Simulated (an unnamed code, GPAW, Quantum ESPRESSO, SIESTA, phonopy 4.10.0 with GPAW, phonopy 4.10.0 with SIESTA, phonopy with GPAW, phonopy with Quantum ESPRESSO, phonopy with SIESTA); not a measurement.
# MgB2 (P6/mmm): frozen phonons in the unit cell, part 2 of 2

Is this structure of MgB2 (P6/mmm) stable at the zone centre, and do the programs agree?

Quantum ESPRESSO 7.5; DFT PBE, scalar-relativistic, plane waves, JTH PAW pseudopotentials (first level; the others are named where they enter).

So far, highest optical zone-centre mode (no LO-TO term) (cm⁻¹): step 5 (from forces to phonons, Quantum ESPRESSO PBE (own cell)) 686.

## (8) From forces to phonons, GPAW PBE (own cell)

Level of this step: DFT PBE, scalar-relativistic, plane waves, GPAW PAW setups (phonopy 4.10.0 with GPAW).

The input, phonons.py:

```python
import numpy as np
import phonopy

ph = phonopy.load('phonopy_disp.yaml', produce_fc=False, is_nac=False)
f = np.load('forces.npy')
ph.forces = f - f.mean(axis=1, keepdims=True)
ph.produce_force_constants()
ph.symmetrize_force_constants()
ph.run_qpoints([[0, 0, 0]])
print('THz', np.round(ph.qpoints.frequencies[0], 3))
ph.set_irreps([0, 0, 0], degeneracy_tolerance=0.05)
ph.show_irreps()
```

Launch:

```
$ python phonons.py
```

The program printed:

```text
THz [-0.     0.     0.     9.962  9.962 11.99  17.301 17.301 20.589]

-------------------------------
  Irreducible representations
-------------------------------
q-point: [0. 0. 0.]
Point group: 6/mmm
Point group at q-point: 6/mmm

Original rotation matrices:

     1         2         3         4         5         6
 --------  --------  --------  --------  --------  --------
  1  0  0  -1  0  0   1 -1  0  -1  1  0   0 -1  0   0  1  0
  0  1  0   0 -1  0   1  0  0  -1  0  0   1 -1  0  -1  1  0
  0  0  1   0  0 -1   0  0  1   0  0 -1   0  0  1   0  0 -1

     7         8         9        10        11        12
 --------  --------  --------  --------  --------  --------
 -1  0  0   1  0  0  -1  1  0   1 -1  0   0  1  0   0 -1  0
  0 -1  0   0  1  0  -1  0  0   1  0  0  -1  1  0   1 -1  0
  0  0  1   0  0 -1   0  0  1   0  0 -1   0  0  1   0  0 -1

    13        14        15        16        17        18
 --------  --------  --------  --------  --------  --------
  0 -1  0   0  1  0  -1  0  0   1  0  0  -1  1  0   1 -1  0
 -1  0  0   1  0  0  -1  1  0   1 -1  0   0  1  0   0 -1  0
  0  0 -1   0  0  1   0  0 -1   0  0  1   0  0 -1   0  0  1

    19        20        21        22        23        24
 --------  --------  --------  --------  --------  --------
  0  1  0   0 -1  0   1  0  0  -1  0  0   1 -1  0  -1  1  0
  1  0  0  -1  0  0   1 -1  0  -1  1  0   0 -1  0   0  1  0
  0  0 -1   0  0  1   0  0 -1   0  0  1   0  0 -1   0  0  1

Transformation matrix:

 1.000  0.000  0.000
 0.000  1.000  0.000
 0.000  0.000  1.000

Rotation matrices after transformation matrix:

     E         i        C6        S3        C3        S6
 --------  --------  --------  --------  --------  --------
  1  0  0  -1  0  0   1 -1  0  -1  1  0   0 -1  0   0  1  0
  0  1  0   0 -1  0   1  0  0  -1  0  0   1 -1  0  -1  1  0
  0  0  1   0  0 -1   0  0  1   0  0 -1   0  0  1   0  0 -1

    C2        sgh       C3        S6        C6        S3
 --------  --------  --------  --------  --------  --------
 -1  0  0   1  0  0  -1  1  0   1 -1  0   0  1  0   0 -1  0
  0 -1  0   0  1  0  -1  0  0   1  0  0  -1  1  0   1 -1  0
  0  0  1   0  0 -1   0  0  1   0  0 -1   0  0  1   0  0 -1

   C2''       sgv       C2'       sgd      C2''       sgv
 --------  --------  --------  --------  --------  --------
  0 -1  0   0  1  0  -1  0  0   1  0  0  -1  1  0   1 -1  0
 -1  0  0   1  0  0  -1  1  0   1 -1  0   0  1  0   0 -1  0
  0  0 -1   0  0  1   0  0 -1   0  0  1   0  0 -1   0  0  1

    C2'       sgd      C2''       sgv       C2'       sgd
 --------  --------  --------  --------  --------  --------
  0  1  0   0 -1  0   1  0  0  -1  0  0   1 -1  0  -1  1  0
  1  0  0  -1  0  0   1 -1  0  -1  1  0   0 -1  0   0  1  0
  0  0 -1   0  0  1   0  0 -1   0  0  1   0  0 -1   0  0  1

Character table:

  1 (  -0.000): Not found. Try adjusting tolerance value in IRREPS.
    ( 3,   0.0) ( 3, 180.0) ( 2,   0.0) ( 2, 180.0) ( 0,   0.0) ( 0,   0.0)
    ( 1, 180.0) ( 1,   0.0) ( 0,   0.0) ( 0,   0.0) ( 2,   0.0) ( 2, 180.0)
    ( 1, 180.0) ( 1,   0.0) ( 1, 180.0) ( 1,   0.0) ( 1, 180.0) ( 1,   0.0)
    ( 1, 180.0) ( 1,   0.0) ( 1, 180.0) ( 1,   0.0) ( 1, 180.0) ( 1,   0.0)

  4 (   9.962): E1u
    ( 2,   0.0) ( 2, 180.0) ( 1,   0.0) ( 1, 180.0) ( 1, 180.0) ( 1,   0.0)
    ( 2, 180.0) ( 2,   0.0) ( 1, 180.0) ( 1,   0.0) ( 1,   0.0) ( 1, 180.0)
    ( 0,   0.0) ( 0,   0.0) ( 0,   0.0) ( 0,   0.0) ( 0,   0.0) ( 0,   0.0)
    ( 0,   0.0) ( 0,   0.0) ( 0,   0.0) ( 0,   0.0) ( 0,   0.0) ( 0,   0.0)

  6 (  11.990): A2u
    ( 1,   0.0) ( 1, 180.0) ( 1,   0.0) ( 1, 180.0) ( 1,   0.0) ( 1, 180.0)
    ( 1,   0.0) ( 1, 180.0) ( 1,   0.0) ( 1, 180.0) ( 1,   0.0) ( 1, 180.0)
    ( 1, 180.0) ( 1,   0.0) ( 1, 180.0) ( 1,   0.0) ( 1, 180.0) ( 1,   0.0)
    ( 1, 180.0) ( 1,   0.0) ( 1, 180.0) ( 1,   0.0) ( 1, 180.0) ( 1,   0.0)

  7 (  17.301): E2g
    ( 2,   0.0) ( 2,   0.0) ( 1, 180.0) ( 1, 180.0) ( 1, 180.0) ( 1, 180.0)
    ( 2,   0.0) ( 2,   0.0) ( 1, 180.0) ( 1, 180.0) ( 1, 180.0) ( 1, 180.0)
    ( 0,   0.0) ( 0,   0.0) ( 0,   0.0) ( 0,   0.0) ( 0,   0.0) ( 0,   0.0)
    ( 0,   0.0) ( 0,   0.0) ( 0,   0.0) ( 0,   0.0) ( 0,   0.0) ( 0,   0.0)

  9 (  20.589): B1g
    ( 1,   0.0) ( 1,   0.0) ( 1, 180.0) ( 1, 180.0) ( 1,   0.0) ( 1,   0.0)
    ( 1, 180.0) ( 1, 180.0) ( 1,   0.0) ( 1,   0.0) ( 1, 180.0) ( 1, 180.0)
    ( 1, 180.0) ( 1, 180.0) ( 1,   0.0) ( 1,   0.0) ( 1, 180.0) ( 1, 180.0)
    ( 1,   0.0) ( 1,   0.0) ( 1, 180.0) ( 1, 180.0) ( 1,   0.0) ( 1,   0.0)
```

Numbers from this step:

```
highest optical zone-centre mode (no LO-TO term) : 686.8 cm⁻¹
lowest optical zone-centre mode                  : 332.3 cm⁻¹
```

No LO-TO term; unit eigenvectors of the mass-weighted matrix. Modes at Γ, with each element's share of the kinetic energy:

| mode | frequency (cm⁻¹) | Mg % | B % |
| --- | --- | --- | --- |
| 1 | 0.0 | 53 | 47 |
| 2 | 0.0 | 53 | 47 |
| 3 | 0.0 | 53 | 47 |
| 4 | 332.3 | 47 | 53 |
| 5 | 332.3 | 47 | 53 |
| 6 | 399.9 | 47 | 53 |
| 7 | 577.1 | 0 | 100 |
| 8 | 577.1 | 0 | 100 |
| 9 | 686.8 | 0 | 100 |

The highest optical mode goes from 685.8 cm⁻¹ in the first level to 686.8 cm⁻¹, in a cell 0.7 % smaller.

## (9) The two compared: Quantum ESPRESSO PBE JTH PAW 50 (own cell) and GPAW PBE 650 (own cell)

Modes are matched by rank at each shared wavevector, so modes of unlike symmetry can be paired where their order differs.

Worked out from the results:

| Quantity | Value |
| --- | --- |
| root-mean-square difference | 7.49 cm⁻¹ |
| largest difference | 17.73 cm⁻¹ |

Mode numbers are those of the first run; the acoustic modes at Γ are left out. Frequencies side by side, by row:

| q (reciprocal lattice) | mode | Quantum ESPRESSO PBE JTH PAW 50 (own cell) (cm⁻¹) | GPAW PBE 650 (own cell) (cm⁻¹) |
| --- | --- | --- | --- |
| 0 0 0 | 4 | 334.4 | 332.3 |
| 0 0 0 | 5 | 334.4 | 332.3 |
| 0 0 0 | 6 | 417.7 | 399.9 |
| 0 0 0 | 7 | 574.6 | 577.1 |
| 0 0 0 | 8 | 574.6 | 577.1 |
| 0 0 0 | 9 | 685.8 | 686.8 |

The largest difference on the solved modes is 17.7 cm⁻¹, 2.6 % of the first level's highest frequency, between 418 and 400 cm⁻¹ as paired by rank.

## (10) Relaxing the cell, SIESTA PBE SZP

A level has its own equilibrium cell, which is sought here; levels that aren't relaxed below take the first one's cell. Strictly confined atomic orbitals (SZP) keep the basis small; forces then carry an error of the basis and a ripple from the real-space grid.

This step: DFT PBE, numerical atomic orbitals (SZP), PseudoDojo norm-conserving pseudopotentials converted to PSML (SIESTA 5.4.2).

The input, relax.py:

```python
import os
import numpy as np
from ase.io import read, write
from ase.units import Rydberg
from ase.calculators.siesta import Siesta
from ase.calculators.siesta.parameters import Species
from ase.constraints import FixSymmetry
from ase.optimize import BFGS
from ase.filters import FrechetCellFilter

def calculator(label):
    return Siesta(label='siesta', directory=label, command='mpirun -n 2 siesta < PREFIX.fdf > PREFIX.out', xc='PBE', basis_set='SZP',
                  energy_shift=0.002 * Rydberg, mesh_cutoff=800 * Rydberg, spin='non-polarized', pseudo_path=os.path.abspath('pseudo'), symlink_pseudos=True,
                  species=[Species(symbol=e, basis_set='SZP', pseudopotential=e + '.psml') for e in ['Mg', 'B']],
                  fdf_arguments={'kgrid.MonkhorstPack': ['15 0 0 0.0', '0 15 0 0.0', '0 0 12 0.0'], 'SCF.DM.Tolerance': 1e-6, 'MaxSCFIterations': 200, 'SCF.MustConverge': True,
                                 'ElectronicTemperature': '0.1 eV', 'SCF.Mixer.Weight': 0.2, 'SCF.Mixer.History': 8, 'Diag.ParallelOverK': True,
                                 'Grid.CellSampling': ['0.5 0.5 0.0', '0.5 0.0 0.5', '0.0 0.5 0.5']})

atoms = read('POSCAR')
atoms.set_constraint(FixSymmetry(atoms, symprec=1e-3))
atoms.calc = calculator('relax')
opt = BFGS(FrechetCellFilter(atoms), trajectory='relax.traj')
if not opt.run(fmax=0.002, steps=80):
    raise RuntimeError('relaxation not converged')
print('cell', atoms.cell.cellpar().round(4), 'volume per atom', round(atoms.get_volume() / len(atoms), 4))
```

The input, POSCAR:

```
Mg B 
 1.0000000000000000
     3.0777227323292875    0.0000000000000000    0.0000000000000000
    -1.5388613911646438    2.6653860575682602    0.0000000000000000
     0.0000000000000000    0.0000000000000000    3.5393887999999993
 Mg  B  
   1   2
Direct
  0.0000000000000000  0.0000000000000000  0.0000000000000000
  0.3333333333333333  0.6666666666666666  0.5000000000000000
  0.6666666666666666  0.3333333333333333  0.5000000000000000
```

Launch:

```
$ python relax.py
```

The program printed:

```text

```

The run was cut off at its time limit.

The time allotted to this level ran out, so this level gives no phonons.

## (11) Displaced cells, SIESTA PBE DZP

Strictly confined atomic orbitals (DZP) keep the basis small; forces then carry an error of the basis and a ripple from the real-space grid.

This step: DFT PBE, numerical atomic orbitals (DZP), PseudoDojo norm-conserving pseudopotentials converted to PSML (SIESTA 5.4.2).

The input, forces.py:

```python
import os
import numpy as np
from ase.io import read, write
from ase.units import Rydberg
from ase.calculators.siesta import Siesta
from ase.calculators.siesta.parameters import Species
from glob import glob

def calculator(label):
    return Siesta(label='siesta', directory=label, command='mpirun -n 2 siesta < PREFIX.fdf > PREFIX.out', xc='PBE', basis_set='DZP',
                  energy_shift=0.01 * Rydberg, mesh_cutoff=800 * Rydberg, spin='non-polarized', pseudo_path=os.path.abspath('pseudo'), symlink_pseudos=True,
                  species=[Species(symbol=e, basis_set='DZP', pseudopotential=e + '.psml') for e in ['Mg', 'B']],
                  fdf_arguments={'kgrid.MonkhorstPack': ['15 0 0 0.0', '0 15 0 0.0', '0 0 12 0.0'], 'SCF.DM.Tolerance': 1e-6, 'MaxSCFIterations': 200, 'SCF.MustConverge': True,
                                 'ElectronicTemperature': '0.1 eV', 'SCF.Mixer.Weight': 0.2, 'SCF.Mixer.History': 8, 'Diag.ParallelOverK': True,
                                 'Grid.CellSampling': ['0.5 0.5 0.0', '0.5 0.0 0.5', '0.0 0.5 0.5']})

forces = []
for name in sorted(glob('POSCAR-*')):
    atoms = read(name, format='vasp')
    atoms.calc = calculator(name.replace('POSCAR', 'disp'))
    forces.append(atoms.get_forces())
    print(name, 'energy', round(atoms.get_potential_energy(), 6), 'eV  largest force', round(float(abs(forces[-1]).max()), 5), 'eV/A', flush=True)
np.save('forces.npy', np.array(forces))
```

POSCAR is that of step 10.

The input, displace.py:

```python
import phonopy
from phonopy.interface.calculator import read_crystal_structure, write_supercells_with_displacements

cell, info = read_crystal_structure('POSCAR', interface_mode='vasp')
ph = phonopy.Phonopy(cell, supercell_matrix=[1, 1, 1], primitive_matrix='P')
ph.generate_displacements(distance=0.02)
write_supercells_with_displacements('vasp', ph.supercell, ph.supercells_with_displacements)
ph.save('phonopy_disp.yaml')
print(len(ph.supercells_with_displacements), 'displaced supercells of', len(ph.supercell), 'atoms')
```

Launch:

```
$ python displace.py
$ python forces.py
```

The program printed:

```text
POSCAR-001 energy -1775.350197 eV  largest force 0.12112 eV/A
POSCAR-002 energy -1775.349488 eV  largest force 0.17087 eV/A
```

Worked out from the results:

* net force left over, by displaced cell: 3.00e-4, 5.80e-4 eV/Å

The largest force components lie between 0.12 and 0.17 eV/Å.

## (12) Force constants by phonopy, SIESTA PBE DZP

phonons.py is that of step 8.

Launch:

```
$ python phonons.py
```

The program printed:

```text
THz [ 0.     0.     0.    10.433 10.433 13.091 19.405 19.405 20.506]

-------------------------------
  Irreducible representations
-------------------------------
q-point: [0. 0. 0.]
Point group: 6/mmm
Point group at q-point: 6/mmm

Original rotation matrices:

     1         2         3         4         5         6
 --------  --------  --------  --------  --------  --------
  1  0  0  -1  0  0   1 -1  0  -1  1  0   0 -1  0   0  1  0
  0  1  0   0 -1  0   1  0  0  -1  0  0   1 -1  0  -1  1  0
  0  0  1   0  0 -1   0  0  1   0  0 -1   0  0  1   0  0 -1

     7         8         9        10        11        12
 --------  --------  --------  --------  --------  --------
[...]
13        14        15        16        17        18
 --------  --------  --------  --------  --------  --------
[...]
19        20        21        22        23        24
[...]
Transformation matrix:

 1.000 -0.000  0.000
 0.000  1.000  0.000
 0.000  0.000  1.000

Rotation matrices after transformation matrix:

     E         i        C6        S3        C3        S6
[...]
C2        sgh       C3        S6        C6        S3
[...]
C2''       sgv       C2'       sgd      C2''       sgv
 --------  --------  --------  --------  --------  --------
[...]
C2'       sgd      C2''       sgv       C2'       sgd
 --------  --------  --------  --------  --------  --------
[...]
1  0  0  -1  0  0   1 -1  0  -1  1  0   0 -1  0   0  1  0
  0  0 -1   0  0  1   0  0 -1   0  0  1   0  0 -1   0  0  1

Character table:

  1 (  -0.000): Not found. Try adjusting tolerance value in IRREPS.
    ( 3,   0.0) ( 3, 180.0) ( 2,   0.0) ( 2, 180.0) ( 0,   0.0) ( 0,   0.0)
    ( 1, 180.0) ( 1,   0.0) ( 0,   0.0) ( 0,   0.0) ( 2,   0.0) ( 2, 180.0)
    ( 1, 180.0) ( 1,   0.0) ( 1, 180.0) ( 1,   0.0) ( 1, 180.0) ( 1,   0.0)
[...]
4 (  10.433): E1u
[...]
6 (  13.091): A2u
[...]
7 (  19.405): E2g
[...]
9 (  20.506): B1g
[...]
( 1, 180.0) ( 1, 180.0) ( 1,   0.0) ( 1,   0.0) ( 1, 180.0) ( 1, 180.0)
    ( 1,   0.0) ( 1,   0.0) ( 1, 180.0) ( 1, 180.0) ( 1,   0.0) ( 1,   0.0)
```

Numbers from this step:

```yaml
highest_optical_zone_centre_mode_no_lo_to_term: 684.0 cm⁻¹
lowest_optical_zone_centre_mode: 348 cm⁻¹
```

No LO-TO term; unit eigenvectors of the mass-weighted matrix. The modes at Γ (shares of kinetic energy by element, %):

| mode | frequency (cm⁻¹) | Mg % | B % |
| --- | --- | --- | --- |
| 1 | 0.0 | 53 | 47 |
| 2 | 0.0 | 53 | 47 |
| 3 | 0.0 | 53 | 47 |
| 4 | 348.0 | 47 | 53 |
| 5 | 348.0 | 47 | 53 |
| 6 | 436.7 | 47 | 53 |
| 7 | 647.3 | 0 | 100 |
| 8 | 647.3 | 0 | 100 |
| 9 | 684.0 | 0 | 100 |

The highest optical mode goes from 685.8 cm⁻¹ in the first level to 684.0 cm⁻¹ in the same cell.

## (13) Side by side: Quantum ESPRESSO PBE JTH PAW 50 (own cell) and SIESTA PBE DZP

Modes are paired by rank here, not by symmetry.

The SIESTA run has an energy shift of 0.01 Ry.

Worked out from the results:

- root-mean-square difference: 43.4 cm⁻¹
- largest difference: 72.68 cm⁻¹

Mode numbers are those of the first run; the acoustic modes at Γ are left out. Frequencies side by side, by row:

| q (reciprocal lattice) | mode | Quantum ESPRESSO PBE JTH PAW 50 (own cell) (cm⁻¹) | SIESTA PBE DZP (cm⁻¹) |
| --- | --- | --- | --- |
| 0 0 0 | 4 | 334.4 | 348 |
| 0 0 0 | 5 | 334.4 | 348 |
| 0 0 0 | 6 | 417.7 | 436.7 |
| 0 0 0 | 7 | 574.6 | 647.3 |
| 0 0 0 | 8 | 574.6 | 647.3 |
| 0 0 0 | 9 | 685.8 | 684 |

The largest difference on the solved modes is 72.7 cm⁻¹, 11 % of the first level's highest frequency, between 575 and 647 cm⁻¹ as paired by rank.

## (14) The ladder

Results are set side by side.

Optical modes at the zone centre, no LO-TO term. Levels:

| level | volume (Å³/atom) | highest (cm⁻¹) | median (cm⁻¹) | lowest optical (cm⁻¹) | imaginary modes |
| --- | --- | --- | --- | --- | --- |
| Quantum ESPRESSO PBE JTH PAW 50 (own cell) | 9.678 | 685.8 | 496.1 | 334.4 | 0 |
| GPAW PBE 650 (own cell) | 9.609 | 686.8 | 488.5 | 332.3 | 0 |
| SIESTA PBE DZP | 9.678 | 684 | 542 | 348 | 0 |

The highest mode spans 684.0 to 686.8 cm⁻¹ over the rows.

## (15) Results

```json
{"space group after relaxation": "P6/mmm", "highest and lowest optical mode, Quantum ESPRESSO PBE JTH PAW 50 (own cell)": "686 and 334 cm⁻¹", "highest and lowest optical mode, GPAW PBE 650 (own cell)": "687 and 332 cm⁻¹", "highest and lowest optical mode, SIESTA PBE DZP": "684 and 348 cm⁻¹", "highest optical zone-centre mode (no LO-TO term) (first level)": "685.8 cm⁻¹"}
```

What this shows: With Quantum ESPRESSO PBE the optical modes of MgB2 at the zone centre run from 334 to 686 cm⁻¹, so it is stable at Γ. In the first level's cell, SIESTA PBE DZP misses Quantum ESPRESSO PBE JTH PAW 50 by 6.3 % of its highest frequency (root mean square). Each in its own relaxed cell, GPAW PBE 650 misses Quantum ESPRESSO PBE JTH PAW 50 by 1.1 % of its highest frequency (root mean square). GPAW PBE 650 (own cell) and SIESTA PBE DZP stand 6.4 % apart by the same measure. Where modes are paired by rank, a crossing of modes can hide larger changes than these shares show. No phonons were obtained from SIESTA PBE SZP. No row of the table has an imaginary mode at the zone centre; other wavevectors were not solved. These are harmonic frequencies at zero temperature: anharmonic shifts and linewidths and thermal expansion are left out. In a metal the frequencies hang on the k mesh and the smearing, most of all near Kohn anomalies. The electrons are smeared by 0.1 eV in the forces, which acts like an electron temperature; in a metal or semimetal, modes can move by several per cent with it and with the k mesh.

[Host names and launcher messages were left out of these logs when they were recorded.]

[Logs are printed without paths, hosts, clocks, repeated set-up lines and the standing remarks that a program may print on its own settings, such as how far it seeks lower states.]

[Hosts, paths, dates, database ids (printed as entryN), source tags and the programs' standing remarks are cut or masked in the printed files.]
